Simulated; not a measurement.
## Mg2Ge (Fm-3m): Grüneisen parameters

Does Mg2Ge (Fm-3m) expand much on heating, by its phonons?

Program: an electronic-structure code. Level of theory: DFT PBEsol, scalar-relativistic, plane waves, PAW; PAW set soft_1. Results are calculated unless marked as measured.

Most raw output is cut from this account.

The database entry behind the starting cell differs from later determinations by our own check (0.1 to 0.3 % short, probably kX units), so it need not match the best structure at ambient conditions.

**1. The starting structure**

The structure is cubic, space group Fm-3m (No. 225). Conventional cell: a = 6.364 Å, b = 6.364 Å, c = 6.364 Å, α = 90.00°, β = 90.00°, γ = 90.00°. Nearest to Mg lie 4 Ge at 2.76 Å. Ge has 8 Mg at 2.76 Å nearest. Farther neighbours are not listed.

**2. Phonons on a q mesh**

The cell comes from relaxations at this level that are not shown. Stability and thermal properties need the whole zone. Linear response on a 4×4×4 q mesh gives force constants as far as a supercell of that size would.

File input.yaml:

```yaml
crystal:
  lattice:
    - [0.0, 3.1819484349, 3.1819484349]
    - [3.1819484349, 0.0, 3.1819484349]
    - [3.1819484349, 3.1819484349, 0.0]
  atoms:
    - { symbol: Mg, position: [0.25, 0.25, 0.25] }
    - { symbol: Mg, position: [0.75, 0.75, 0.75] }
    - { symbol: Ge, position: [0.0, 0.0, 0.0] }
kpoints:
  mp_grid: { grid: [12, 12, 12] }
hamiltonian:
  xc: pbesol
  pseudopotentials: { kind: paw, paw: { folder: soft_1 }, xc_functional: pbe }
scf:
  occupations: { method: gaussian, width: 0.01 }
output:
  eigenvalues: true
phonons:
  method: dfpt
  qmesh: [4, 4, 4]
  temperatures: { t_max: 1000, t_step: 50 }
  qpath:
    path:
      - [[0.0, 0.0, 0.0], [0.5, 0.0, 0.5], [0.625, 0.25, 0.625]]
      - [[0.375, 0.375, 0.75], [0.0, 0.0, 0.0], [0.5, 0.5, 0.5], [0.5, 0.25, 0.75], [0.5, 0.0, 0.5]]
    npoints: 10
```

Started as:

```sh
$ dft run input.yaml --threads 4 --pin off --max-ram 10240MiB --backend cpu --events-out ev --progress --plain --runs-dir out
```

Elapsed: 8.6 min, on 4 threads of Arm Neoverse V2, shared host; peak memory 4.8 GiB; 33 min of CPU time.

This step gave:

```yaml
gap_on_the_k_mesh: 0.08256 eV
volume_per_atom: 21.48 Å³
sum_rule_residual_before_enforcement: 2.46e-5 eV/Å²
lowest_frequency_on_the_path: 0 cm⁻¹
point_group: m-3m
highest_frequency_on_the_path_or_at_a_solved_wavevector: 331.1 cm⁻¹
mean_frequency: 189.4 cm⁻¹
debye_temperature_second_moment: 372 K
logarithmic_mean_frequency: 176.5 cm⁻¹
highest_optical_mode_at_the_zone_centre_no_lo_to_term: 255.4 cm⁻¹
lowest_optical_zone_centre_mode: 215.8 cm⁻¹
lowest_mode_on_the_q_mesh_acoustic_modes_at_gamma_apart: 67 cm⁻¹
zero_point_energy_per_atom: 35.23 meV
heat_capacity_at_300_k: 23.14 J/(mol atoms K)
vibrational_entropy_at_300_k: 30.03 J/(mol atoms K)
```

Frequencies (cm⁻¹) solved at each irreducible wavevector; negative means imaginary. Frequencies by wavevector, by row:

```
q in reciprocal lattice units  star  mode 1  mode 2  mode 3  mode 4  mode 5  mode 6  mode 7  mode 8  mode 9
                        0 0 0     1       0       0       0   215.8   215.8   215.8   255.4   255.4   255.4
                     0 0 0.25     8      67      67   124.2   211.4   217.4   217.4   241.5   241.5   287.1
                     0 0 -0.5     4    85.6    85.6   156.3   219.5   219.6   219.6   233.2   233.2   280.8
                  0 0.25 0.25     6    77.9    77.9     131   192.1   192.1   209.3   254.8   254.8   289.5
                  0 0.25 -0.5    24   102.7   118.7   150.4   172.6   181.1   193.5   252.1   253.1   292.3
                 0 0.25 -0.25    12   100.6   103.9   148.7   178.2   201.8     223   226.8   239.9   288.3
                  0 -0.5 -0.5     3   116.8   116.8   149.7   154.8   154.8   160.8   261.7   261.7   331.1
              0.25 -0.5 -0.25     6   135.6   135.6   138.4   146.1   158.6     224     224   270.6   283.5
```

Symmetry leaves 8 wavevectors to solve. The lowest mode among them, the acoustic zeros apart, lies at q = (0, 0, 0.25) and is real, 67.0 cm⁻¹.

**3. Relaxing at another volume, volume ratio 0.97**

The volume is scaled by 0.97 and held; symmetry leaves nothing to relax, so this is a single point. The modes can then be followed against volume.

input.yaml, the sections that differ from step 2:

```yaml
crystal:
  lattice:
    - [0.0, 3.149805344, 3.149805344]
    - [3.149805344, 0.0, 3.149805344]
    - [3.149805344, 3.149805344, 0.0]
  atoms:
    - { symbol: Mg, position: [0.25, 0.25, 0.25] }
    - { symbol: Mg, position: [0.75, 0.75, 0.75] }
    - { symbol: Ge, position: [0.0, 0.0, 0.0] }
output:
  forces: true
  stress: true
  eigenvalues: true
# kpoints, hamiltonian, scf: as in step 2
# phonons: removed
```

It took 1.4 s on 4 threads; peak memory 0.38 GiB.

This step gave:

```
pressure           : 1.710 GPa
volume per atom    : 20.83 Å³
gap on the k-mesh  : 0.05414 eV
direct gap on mesh : 1.205 eV
```

The run ends at a pressure of 1.71 GPa.

**4. Phonons at the other volume, volume ratio 0.97**

The phonons are repeated at this volume on the same k and q meshes.

input.yaml: that of step 3 with these lines changed.

```diff
@@ -17,4 +17,11 @@
 output:
-  forces: true
-  stress: true
   eigenvalues: true
+phonons:
+  method: dfpt
+  qmesh: [4, 4, 4]
+  temperatures: { t_max: 1000, t_step: 50 }
+  qpath:
+    path:
+      - [[0.0, 0.0, 0.0], [0.5, 0.0, 0.5], [0.625, 0.25, 0.625]]
+      - [[0.375, 0.375, 0.75], [0.0, 0.0, 0.0], [0.5, 0.5, 0.5], [0.5, 0.25, 0.75], [0.5, 0.0, 0.5]]
+    npoints: 10
```

The job ended after 7.9 min (4 threads; peak memory 4.6 GiB).

This step gave:

```
gap on the k-mesh                                       : 0.05416 eV
sum-rule residual before enforcement                    : 1.24e-5 eV/Å²
miss of the charge sum rule                             : 0.002771 e
estimated error of the dielectric tensor                : 0.04950
estimated error of the Born charges                     : 0.01586 e
highest frequency on the path or at a solved wavevector : 341.4 cm⁻¹
mean frequency                                          : 197.9 cm⁻¹
Debye temperature (second moment)                       : 389 K
logarithmic mean frequency                              : 184.1 cm⁻¹
highest optical mode at the zone centre (no LO-TO term) : 265.8 cm⁻¹
lowest optical zone-centre mode                         : 227.7 cm⁻¹
mean high-frequency dielectric constant                 : 15.73
largest Born charge (third of the trace)                : -3.516 e
top of the zone-centre spectrum with the field          : 270.3 cm⁻¹
lowest mode on the q mesh (acoustic modes at Γ apart)   : 68.4 cm⁻¹
zero-point energy per atom                              : 36.81 meV
```

Frequencies (cm⁻¹) solved at each irreducible wavevector; negative means imaginary. Frequencies by wavevector, by row:

```
q in reciprocal lattice units  star  mode 1  mode 2  mode 3  mode 4  mode 5  mode 6  mode 7  mode 8  mode 9
                        0 0 0     1       0       0       0   227.7   227.7   227.7   265.8   265.8   265.8
                     0 0 0.25     8    68.4    68.4   129.2   221.1   228.4   228.4   253.1   253.1   297.9
                     0 0 -0.5     4    87.3    87.3   161.2   229.3   229.3   231.9   246.3   246.3   289.5
                  0 0.25 0.25     6    80.4    80.4     136   201.6   201.6   218.7   268.1   268.1     300
                  0 0.25 -0.5    24   105.4   122.1   155.2   181.7   190.3     204   265.4   266.8   303.2
                 0 0.25 -0.25    12   102.8   107.2   153.8   186.6   211.8   235.6   237.6   253.1   299.9
                  0 -0.5 -0.5     3   119.6   119.6   158.2   163.6   163.6   165.8   275.9   275.9   341.4
              0.25 -0.5 -0.25     6   139.6   139.6   141.8   154.6   167.3   236.2   236.2     285   294.7
```

The highest optical mode at the zone centre (no LO-TO term) is 265.8 cm⁻¹, +10.4 cm⁻¹ against the base run.

**5. Relaxing at another volume, volume ratio 1.03**

The volume is scaled by 1.03 and held; symmetry leaves nothing to relax, so this is a single point. The modes can then be followed against volume.

input.yaml, the sections that differ from step 4:

```yaml
crystal:
  lattice:
    - [0.0, 3.2134549239, 3.2134549239]
    - [3.2134549239, 0.0, 3.2134549239]
    - [3.2134549239, 3.2134549239, 0.0]
  atoms:
    - { symbol: Mg, position: [0.25, 0.25, 0.25] }
    - { symbol: Mg, position: [0.75, 0.75, 0.75] }
    - { symbol: Ge, position: [0.0, 0.0, 0.0] }
output:
  forces: true
  stress: true
  eigenvalues: true
# kpoints, hamiltonian, scf: as in step 4
# phonons: removed
```

It took 1.4 s on 4 threads; peak memory 0.39 GiB; 5.1 s of CPU time.

This step gave:

| Item | Value |
| --- | --- |
| pressure | -1.456 GPa |
| gap on the k-mesh | 0.1088 eV |
| volume per atom | 22.12 Å³ |
| direct gap on mesh | 0.8717 eV |

The run ends at a pressure of -1.46 GPa.

**6. Phonons at the other volume, volume ratio 1.03**

input.yaml: that of step 5 with these lines changed.

```diff
@@ -17,4 +17,11 @@
 output:
-  forces: true
-  stress: true
   eigenvalues: true
+phonons:
+  method: dfpt
+  qmesh: [4, 4, 4]
+  temperatures: { t_max: 1000, t_step: 50 }
+  qpath:
+    path:
+      - [[0.0, 0.0, 0.0], [0.5, 0.0, 0.5], [0.625, 0.25, 0.625]]
+      - [[0.375, 0.375, 0.75], [0.0, 0.0, 0.0], [0.5, 0.5, 0.5], [0.5, 0.25, 0.75], [0.5, 0.0, 0.5]]
+    npoints: 10
```

The job ended after 8.2 min (4 threads; peak memory 4.8 GiB).

This step gave:

* sum-rule residual before enforcement: 2.62e-5 eV/Å²
* miss of the charge sum rule: 0.003058 e
* estimated error of the dielectric tensor: 0.05496
* estimated error of the Born charges: 0.01605 e
* highest frequency on the path or at a solved wavevector: 321.3 cm⁻¹
* mean frequency: 181.3 cm⁻¹
* Debye temperature (second moment): 356 K
* logarithmic mean frequency: 169.3 cm⁻¹
* highest optical mode at the zone centre (no LO-TO term): 245.6 cm⁻¹
* lowest optical zone-centre mode: 204.4 cm⁻¹
* mean high-frequency dielectric constant: 17.18
* largest Born charge (third of the trace): -3.681 e
* top of the zone-centre spectrum with the field: 248.7 cm⁻¹
* lowest mode on the q mesh (acoustic modes at Γ apart): 65.6 cm⁻¹
* zero-point energy per atom: 33.71 meV
* heat capacity at 300 K: 23.29 J/(mol atoms K)

The highest optical mode at the zone centre (no LO-TO term) is 245.6 cm⁻¹, -9.8 cm⁻¹ against the base run.

**7. Grüneisen parameters**

The Grüneisen parameter of a mode is minus the logarithmic change of its frequency with volume, −d ln ω / d ln V; weighted by heat capacity it gives the expansion.

Numbers from this step:

* bulk modulus: 52.8 GPa

Phonon branches along the path, in cm⁻¹:

```
    point  branch 1  branch 2  branch 3  branch 4  branch 5  branch 6  branch 7  branch 8  branch 9
        Γ         0         0         0       216       216       255       255       255       259
  halfway        78        78       131       192       192       209       255       255       290
        X       117       117       150       155       155       161       262       262       331
  halfway       116       126       140       153       160       176       258       260       321
        U       114       127       143       159       172       192       248       255       302
jump to K       114       127       143       159       172       192       248       255       302
  halfway        86        86       132       188       219       226       233       242       284
        Γ         0         0         0       216       216       255       255       255       259
  halfway        67        67       124       211       217       217       242       242       287
        L        86        86       156       220       220       220       233       233       281
  halfway       106       113       154       178       183       222       225       260       281
        W       136       136       138       146       159       224       224       271       284
  halfway       124       127       143       147       158       188       252       262       312
        X       117       117       150       155       155       161       262       262       331
```

The same for volume x 0.97:

```
point  branch 1  branch 2  branch 3  branch 4  branch 5  branch 6  branch 7  branch 8  branch 9
    Γ         0         0         0       228       228       266       266       266       270
    X       120       120       158       164       164       166       276       276       341
    U       117       132       147       167       181       202       262       269       313
    K       117       132       147       167       181       202       262       269       313
    Γ         0         0         0       228       228       266       266       266       270
    L        87        87       161       229       229       232       246       246       290
    W       140       140       142       155       167       236       236       285       295
    X       120       120       158       164       164       166       276       276       341
```

The same for volume x 1.03:

```
point  branch 1  branch 2  branch 3  branch 4  branch 5  branch 6  branch 7  branch 8  branch 9
    Γ         0         0         0       204       204       246       246       246       249
    X       114       114       142       146       146       155       248       248       321
    U       111       122       140       151       163       182       236       241       292
    K       111       122       140       151       163       182       236       241       292
    Γ         0         0         0       204       204       246       246       246       249
    L        84        84       152       208       210       210       221       221       272
    W       132       132       135       138       150       212       212       257       273
    X       114       114       142       146       146       155       248       248       321
```

Mode Grueneisen parameter -dln(w)/dln(V), modes matched by rank; at Γ the acoustic branches take the value of a neighbouring point of the path. The mode Grüneisen parameters at the labelled points ():

```
    point  branch 1  branch 2  branch 3  branch 4  branch 5  branch 6  branch 7  branch 8  branch 9
        Γ      1.14      1.14      1.08      1.80      1.80      1.32      1.32      1.32      1.39
  halfway      1.07      1.07      1.23      1.61      1.61      1.45      1.70      1.70      1.18
        X      0.81      0.81      1.85      1.84      1.84      1.10      1.78      1.78      1.01
  halfway      0.82      0.83      1.52      1.72      1.80      1.57      1.77      1.79      1.07
        U      0.82      1.43      0.88      1.64      1.71      1.76      1.76      1.80      1.20
jump to K      0.82      1.43      0.88      1.64      1.71      1.76      1.76      1.80      1.20
  halfway      0.72      0.96      1.28      1.58      1.55      1.41      1.75      1.65      1.32
        Γ      1.16      0.57      1.31      1.80      1.80      1.32      1.32      1.32      1.39
  halfway      0.70      0.70      1.30      1.49      1.67      1.67      1.55      1.55      1.21
        L      0.66      0.66      1.02      1.66      1.44      1.64      1.83      1.83      1.01
  halfway      0.82      0.96      0.99      1.69      1.66      1.75      1.81      1.69      1.26
        W      0.97      0.97      0.83      1.89      1.80      1.78      1.78      1.73      1.29
  halfway      0.85      0.84      1.23      1.88      1.80      1.66      1.79      1.77      1.13
        X      0.81      0.81      1.85      1.84      1.84      1.10      1.78      1.78      1.01
```

(dS/dlnV)/C_V. Table of thermodynamic Grueneisen parameter by temperature:

```
temperature (K)  thermodynamic Grueneisen parameter
             50                                1.14
            100                                1.32
            150                                1.36
            200                                1.38
            250                                1.38
            300                                1.39
            350                                1.39
            400                                1.39
            450                                1.39
            500                                1.39
            550                                1.39
            600                                1.39
            650                                1.39
            700                                1.39
            750                                1.39
            800                                1.39
            850                                1.39
            900                                1.39
            950                                1.39
           1000                                1.39
```

Gamma C_V/(B V) at the static volume. The volume expansion by temperature:

```
temperature (K)  volume expansion (1e-6/K)
             50                       8.51
            100                       27.2
            150                       37.6
            200                       42.6
            250                       45.4
            300                       47.0
            350                       48.0
            400                       48.7
            450                       49.1
            500                       49.5
            550                       49.7
            600                       49.9
            650                       50.1
            700                       50.2
            750                       50.3
            800                       50.4
            850                       50.4
            900                       50.5
            950                       50.5
           1000                       50.6
```

**8. Results**

* bulk modulus: 52.8 GPa
* thermodynamic Grüneisen parameter at 300 K: 1.387
* volume expansion at 300 K, estimated: 46.99 × 10⁻⁶ K⁻¹

**Reading.** By this estimate the volume grows by 47.0 × 10⁻⁶ per kelvin at 300 K. Without the field, the highest optical mode at Γ goes from 266 to 246 cm⁻¹ as the cell grows, a Grüneisen parameter of 1.32. Mode parameters on the path run from 0.57 to 1.9, with a median of 1.4. Branches are matched by rank, so values near crossings are rough. The expansion is the Grüneisen estimate at the static volume, with the static bulk modulus. The program warns that the interpolation holds no quadrupole term, so branches close to Γ can be off in this crystal. The PAW files were made for PBE and serve the other functionals too.

[Logs are printed without paths, hosts, clocks, repeated set-up lines and the standing remarks that a program may print on its own settings, such as how far it seeks lower states.]

[Hosts, paths, dates, database ids (printed as entryN), source tags and the programs' standing remarks are cut or masked in the printed files.]
